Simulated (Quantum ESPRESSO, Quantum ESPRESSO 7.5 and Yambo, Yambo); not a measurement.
# Converging GW for TePb (Fm-3m) in Yambo

What does each rung of G0W0 on TePb (Fm-3m) buy?

Program: Quantum ESPRESSO 7.5 and Yambo 5.3.0. Level of theory: PBE and many-body steps on it, plane waves. Results are calculated unless marked as measured.

## Step 1: The structure

The structure is cubic, space group Fm-3m (No. 225). The conventional cell has a = 6.462 Å, b = 6.462 Å, c = 6.462 Å, α = 90.00°, β = 90.00°, γ = 90.00°. Te has 6 Pb at 3.23 Å nearest. Nearest to Pb lie 6 Te at 3.23 Å. Farther neighbours and most contacts between anions are not listed.

Coordinates:

```cif
data_structure
_symmetry_space_group_name_H-M 'Fm-3m'
_symmetry_Int_Tables_number 225
_cell_length_a 6.4620
_cell_length_b 6.4620
_cell_length_c 6.4620
_cell_angle_alpha 90.000
_cell_angle_beta 90.000
_cell_angle_gamma 90.000
_cell_volume 269.84
loop_
_atom_site_label
_atom_site_type_symbol
_atom_site_symmetry_multiplicity
_atom_site_Wyckoff_symbol
_atom_site_fract_x
_atom_site_fract_y
_atom_site_fract_z
_atom_site_occupancy
Te1 Te 4 b 0.50000 0.00000 0.00000 1
Pb1 Pb 4 a 0.00000 0.00000 0.00000 1
```

The cell and positions come from the Crystallography Open Database and are kept as given unless a step says otherwise. Spin-orbit coupling is left out unless a step names it.

## Step 2: Empty states on the mesh, 4×4×4 mesh, 448 bands

This step: Quantum ESPRESSO 7.5; DFT, PBE, plane waves, norm-conserving pseudopotentials.

The sums over transitions need many empty states on a uniform mesh; this step solves for them.

pw.in reads:

```
&control
  calculation = 'nscf'
  prefix = 'x'
  outdir = 'o'
  pseudo_dir = 'pseudo'
/
&system
  ibrav = 0
  nat = 2
  ntyp = 2
  ecutwfc = 68.0
  nbnd = 448
  force_symmorphic = .true.
/
&electrons
  conv_thr = 1e-9
  electron_maxstep = 80
  diago_full_acc = .true.
  diago_thr_init = 5e-6
/
ATOMIC_SPECIES
  Te 127.6 Te.upf
  Pb 207.2 Pb.upf
CELL_PARAMETERS angstrom
  -0.0000000000 3.2310000000 3.2310000000
  3.2310000000 0.0000000000 3.2310000000
  3.2310000000 3.2310000000 0.0000000000
ATOMIC_POSITIONS crystal
  Te 0.5000000000 0.5000000000 0.5000000000
  Pb 0.0000000000 0.0000000000 0.0000000000
K_POINTS automatic
  4 4 4 0 0 0
```

Launch:

```
$ OMP_NUM_THREADS=1 mpirun -n 4 pw.x -nk 4 -in pw.in > pw.out
```

Output:

```text
Program PWSCF v.7.5 starts

     This program is part of the open-source Quantum ESPRESSO suite
     for quantum simulation of materials; please cite
         "P. Giannozzi et al., J. Phys.:Condens. Matter 21 395502 (2009);
         "P. Giannozzi et al., J. Phys.:Condens. Matter 29 465901 (2017);
         "P. Giannozzi et al., J. Chem. Phys. 152 154105 (2020);
     in publications or presentations arising from this work. More details at

     Atomic positions and unit cell read from directory:
     o/x.save/

     Message from routine setup:
[...]
k =-0.3536-0.3536 0.3536 (  4338 PWs)   bands (ev):

[...]
[... 44 further rows ...]
   192.5513 193.4195 193.4195 194.0723 194.3945 194.3945 194.8897 194.8897
   196.0249 196.0249 196.9301 197.3995 197.3995 197.6400 198.9307 198.9307

          k = 0.3536 0.0000 0.0000 (  4336 PWs)   bands (ev):

     [... further k-points ...]

     highest occupied, lowest unoccupied level (ev):     9.0348    9.7706

     XML data file, pseudopotentials, collected wavefunctions

=------------------------------------------------------------------------------=
   JOB DONE.
=------------------------------------------------------------------------------=
```

Run time: 66 s. Hardware: 4 MPI ranks of Arm Neoverse V1, shared host; peak memory 0.93 GiB; 4.4 min of CPU time.

Numbers from this step:

| Quantity | Value |
| --- | --- |
| gap | 0.7358 eV |
| k of the valence top | 0, 0, -0.5 |
| k of the conduction bottom | 0, 0, -0.5 |
| least direct gap | 0.7358 eV |
| k points computed | 8 |
| lowest point of the top converged band, above the valence top | 186.3269 eV |

On this mesh the gap is 0.736 eV.

The density comes from a self-consistent run that is not shown.

## Step 3: Conversion and set-up

This step: Yambo 5.3.0; conversion and set-up on PBE, plane waves, norm-conserving pseudopotentials.

The states are converted to the many-body program's format and the q mesh is built.

Launch:

```
$ (cd o/x.save; p2y > p2y.log; mv SAVE ../..); yambo > setup.log
```

Output:

```text
 Yambo, version 5.3.0

 [02] CORE Variables Setup
 =========================

  [02.01] Unit cells
  ==================

  Cell kind             :  FCC
  Atoms in the cell     :  Te  Pb
  number of Te atoms    :  1
  number of Pb atoms    :  1

  List of atomic masses
  Mass of Te    :  127.6000
  Mass of Pb    :  207.2000

  List of atomic coordinates    : [cc]
  Te1       :  6.105705  6.105705  6.105705  order 1
  Pb1       :  0.000000  0.000000  0.000000  order 2

  Alat factors          :  6.105705  6.105705  6.105705 [a.u.]
  Direct lattice volume :  455.2369 [a.u.]
[...]
==========================================

 IBZ Q-points                                      :   8
 BZ  Q-points                                      :   64

 K/Q-points units:
 rlu = crystal or reduced units; cc = cartesian coordinates; iku = interal k-units

 Q [1]          [rlu]:  0.000000  0.000000  0.000000
 Q [2]          [rlu]:  0.12654E-17  0.12654E-17  0.25000
 Q [3]          [rlu]: -0.25308E-17 -0.25308E-17 -0.50000
[...]
Q [7]          [rlu]: -0.14476E-16 -0.50000     -0.50000
 Q [8]          [rlu]:  0.250000 -0.500000 -0.250000

  [03.01] X indexes
  =================

   [03.01.01] Sigma indexes
   ========================

 [06] Game Over & Game summary
```

## Step 4: 69 bands, 74.8 eV

Now the one-shot GW correction: screening in the RPA, then the self-energy of the levels asked for.

This step: G0W0 on PBE, plane waves, norm-conserving pseudopotentials.

gw1.in reads:

```
HF_and_locXC
gw0
dyson
ppa
em1d
rim_cut
RandQpts= 1000000
RandGvec= 1 RL
EXXRLvcs= 68 Ry
VXCRLvcs= 272 Ry
Chimod= "HARTREE"
% BndsRnXp
 1 | 69 |
%
NGsBlkXp= 5.5 Ry
% LongDrXp
 1 | 1 | 1 |
%
% GbndRnge
 1 | 69 |
%
DysSolver= "n"
ExtendOut
PPAPntXp= 27.21138 eV
% QPkrange
 3 | 3 | 14 | 17 |
 1 | 1 | 14 | 17 |
%
```

Launch:

```
$ OMP_NUM_THREADS=1 mpirun -n 4 yambo -F gw1.in -J gw1 -C gw1 > gw1.log
```

Output:

```text
 Yambo, version 5.3.0

 [02] CORE Variables Setup
 =========================

  [... cell, symmetries and grids as in the set-up ...]

  [02.05] Energies & Occupations
  ==============================

  [X] === General ===
  [X] Electronic Temperature                        :  0.000000  0.000000 [eV K]
  [X] Bosonic    Temperature                        :  0.000000  0.000000 [eV K]
  [X] Finite Temperature mode                       : no
  [X] El. density                                   :  0.44471E+24 [cm-3]
  [X] Fermi Level                                   :  9.034842 [eV]

  [X] === Gaps and Widths ===
  [X] Conduction Band Min                           :  0.735770 [eV]
  [X] Valence Band Max                              :  0.000000 [eV]
  [X] Filled Bands                                  :  15
  [X] Empty Bands                                   :    16   448
  [X] Direct Gap                                    :  0.735770 [eV]
  [X] Direct Gap localized at k                     :  3
  [X] Indirect Gap                                  :  0.735770 [eV]
  [X] Indirect Gap between kpts                     :  3  3
  [X] Last valence band width                       :  2.796853 [eV]
  [X] 1st conduction band width                     :  3.364626 [eV]

 [03] Transferred momenta grid and indexing
 ==========================================

 IBZ Q-points                                      :   8
 BZ  Q-points                                      :   64

 K/Q-points units:
 rlu = crystal or reduced units; cc = cartesian coordinates; iku = interal k-units

 Q [1]          [rlu]:  0.000000  0.000000  0.000000
 Q [2]          [rlu]:  0.12654E-17  0.12654E-17  0.25000
 Q [3]          [rlu]: -0.25308E-17 -0.25308E-17 -0.50000
 Q [4]          [rlu]:  0.72382E-17  0.25000      0.25000
 Q [5]          [rlu]:  0.11223E-16  0.25000      0.50000
 Q [6]          [rlu]: -0.25308E-17  0.25000     -0.25000
 Q [7]          [rlu]: -0.14476E-16 -0.50000     -0.50000
 Q [8]          [rlu]:  0.250000 -0.500000 -0.250000

 [04] Coloumb potential Random Integration (RIM)
 ===============================================

  [04.01] RIM initialization
  ==========================

  * Diagonal components only detected *

  8 x (sBL volume)        :  0.068110 [a.u.]
  sBZ random points       :  1000000
  Points outside the sBZ  :   7968281
  RL volume               :  0.544882 [a.u.]
  Integrated volume       :  0.547051 [a.u.]

  [04.02] RIM integrals
  =====================

  Gamma point sphere radius             :  0.074078 [a.u.]
  Points outside the sphere             :   800476
  [Int_sBZ(q=0) 1/q^2]*(Vol_sBZ)^(-1/3) =:  7.776341
                                 should be <:  7.795600

  Summary of Coulomb integrals for non-metallic bands |Q|[au] RIM/Bare

  Q [1] 0.100000E-4 0.997530 * Q [2] 0.222800 1.068455
  Q [4] 0.257267 1.068048 * Q [6] 0.363830 1.030576
  Q [5] 0.426629 1.023062 * Q [3] 0.445599 1.020719
  Q [7] 0.514534 1.016898 * Q [8] 0.575266 1.013869

 [WARNING] [Xp] User bands 1-69 break level degeneracy

 [05] Dipoles
 ============

  [05.01] Setup: observables and procedures
  =========================================

 [06] Dynamic Dielectric Matrix (PPA)
 ====================================

 [WR./gw1//ndb.pp]---------------------------------------------------------------
  Brillouin Zone Q/K grids (IBZ/BZ)                :    8   64    8   64
  RL vectors                                       :   5209 [WF]
  Coulomb cutoff potential                         : none
  Electronic Temperature                           :  0.000000 [K]
  Bosonic    Temperature                           :  0.000000 [K]
  PPA    diel. fun.  energies                      : Perdew, Burke & Ernzerhof(X)+Perdew, Burke & Ernzerhof(C)
  wavefunctions                                    : Perdew, Burke & Ernzerhof(X)+Perdew, Burke & Ernzerhof(C)
  Global Gauge                                     : length
  X matrix size                                    :  137
  X band range                                     :    1   69
  X e/h energy range                               : -1.000000 -1.000000 [eV]
  X Time ordering                                  : R
  X Hxc Kernel                                     : HARTREE
  X Drude frequency                                :  0.000000  0.000000
  X poles                                          :  100.0000 [o/o]
  RL vectors in the sum                            :   5209
  [r,Vnl] included                                 : yes
  Field direction                                  :  0.577350E-5  0.577350E-5  0.577350E-5
  BZ energy Double Grid                            : no
  BZ energy DbGd points                            : 0
  BZ Q point size factor                           : -1.000000
  X Optical Averaged directions                    : none

 [07] Local Exchange-Correlation + Non-Local Fock
 ================================================

 [VXC] Plane waves :   34429
 [EXS] Plane waves :   4381

 QP @ state[ 1 ] K range:  1  1
 QP @ state[ 1 ] b range:  14  17
 QP @ state[ 2 ] K range:  3  3
 QP @ state[ 2 ] b range:  14  17

 [xc] Functional : Perdew, Burke & Ernzerhof(X)+Perdew, Burke & Ernzerhof(C)
 [xc] LIBXC used to calculate xc functional
  PP Number of Atomic Species                      :  2
  NLCC RL compoments                               :   34429
  PP Number of Atomic Species                      :  2
  NLCC RL compoments                               :   34429

 [xc] E_xc :  -17.24098 [Ha]
      E_xc :  -34.48197 [Ry]

  Local XC kind (lXC) : Perdew, Burke & Ernzerhof(X)+Perdew, Burke & Ernzerhof(C)
  Non-Local XC kind (nlXC) : Hartree-Fock

  Corrections @ K [1] :  [eV]
 <14|nlXC|14> = -14.40777 -0.29783E-17 <14|lXC|14> = -11.53817 -0.47204E-16
 <15|nlXC|15> = -14.40768  0.47564E-17 <15|lXC|15> = -11.53817  0.18882E-15
 <16|nlXC|16> = -7.378510 -0.30461E-17 <16|lXC|16> = -10.80289 -0.18882E-15
 <17|nlXC|17> = -7.379393  0.38440E-17 <17|lXC|17> = -10.80289  0.94409E-16

  Corrections @ K [3] :  [eV]
 <14|nlXC|14> = -14.28287  0.11616E-17 <14|lXC|14> = -11.80632  0.49378E-21
 <15|nlXC|15> = -13.67790  0.61162E-18 <15|lXC|15> = -12.16271  0.18882E-15
 <16|nlXC|16> = -7.235314  0.10683E-16 <16|lXC|16> = -9.781283  0.94408E-16
 <17|nlXC|17> = -7.631094  0.27166E-17 <17|lXC|17> = -10.04510  0.23602E-15

 [08] Dyson equation: Newton solver
 ==================================

  [08.01] G0W0 (W PPA)
  ====================

  [  GW  ] Bands range     :    1   69
  [GW/PPA] G damping       :  0.100000 [eV]

  QP @ state[ 1 ] K range:  1  1
  QP @ state[ 1 ] b range:  14  17
  QP @ state[ 2 ] K range:  3  3
  QP @ state[ 2 ] b range:  14  17

   Sc/G bands                                       :    1   69
   Sc/G damping                                     :  0.100000 ev
   Sc bands terminator                              : no
   Sx RL components                                 :   4381

   QP @ state[ 1 ] K range                          :  1  1
   QP @ state[ 1 ] b range                          :  14  17
   QP @ state[ 2 ] K range                          :  3  3
   QP @ state[ 2 ] b range                          :  14  17
   GF energies kind                                 : Perdew, Burke & Ernzerhof(X)+Perdew, Burke & Ernzerhof(C)
   GF WF`s kind                                     : Perdew, Burke & Ernzerhof(X)+Perdew, Burke & Ernzerhof(C)
   Xs energies kind                                 : Perdew, Burke & Ernzerhof(X)+Perdew, Burke & Ernzerhof(C)
   Xs WF`s kind                                     : Perdew, Burke & Ernzerhof(X)+Perdew, Burke & Ernzerhof(C)

 [11] Game Over & Game summary
```

This step gave:

| Property | Result |
| --- | --- |
| G0W0 gap on the points computed | 1.014 eV |
| starting gap on the mesh | 0.7358 eV |
| k of the valence top | 0, 0, -0.5 |
| k of the conduction bottom | 0, 0, -0.5 |
| least direct G0W0 gap on the computed points | 1.014 eV |
| Z at the valence top | 0.7979 |
| Z at the conduction bottom | 0.8061 |

The gap on the mesh goes from 0.74 eV to 1.01 eV, a correction of +0.28 eV.

(Continued in part 2 of 2.)

[Paths, hosts, dates, memory and timing lines, banners, echoed tables and standing remarks are left out of the program output.]

[Logs are printed without paths, hosts, clocks, repeated set-up lines and the standing remarks that a program may print on its own settings, such as how far it seeks lower states.]

[Runs of the session that timed out or met a known fault of the program may be left out.]

[Hosts, paths, dates, database ids (printed as entryN), source tags and the programs' standing remarks are cut or masked in the printed files.]
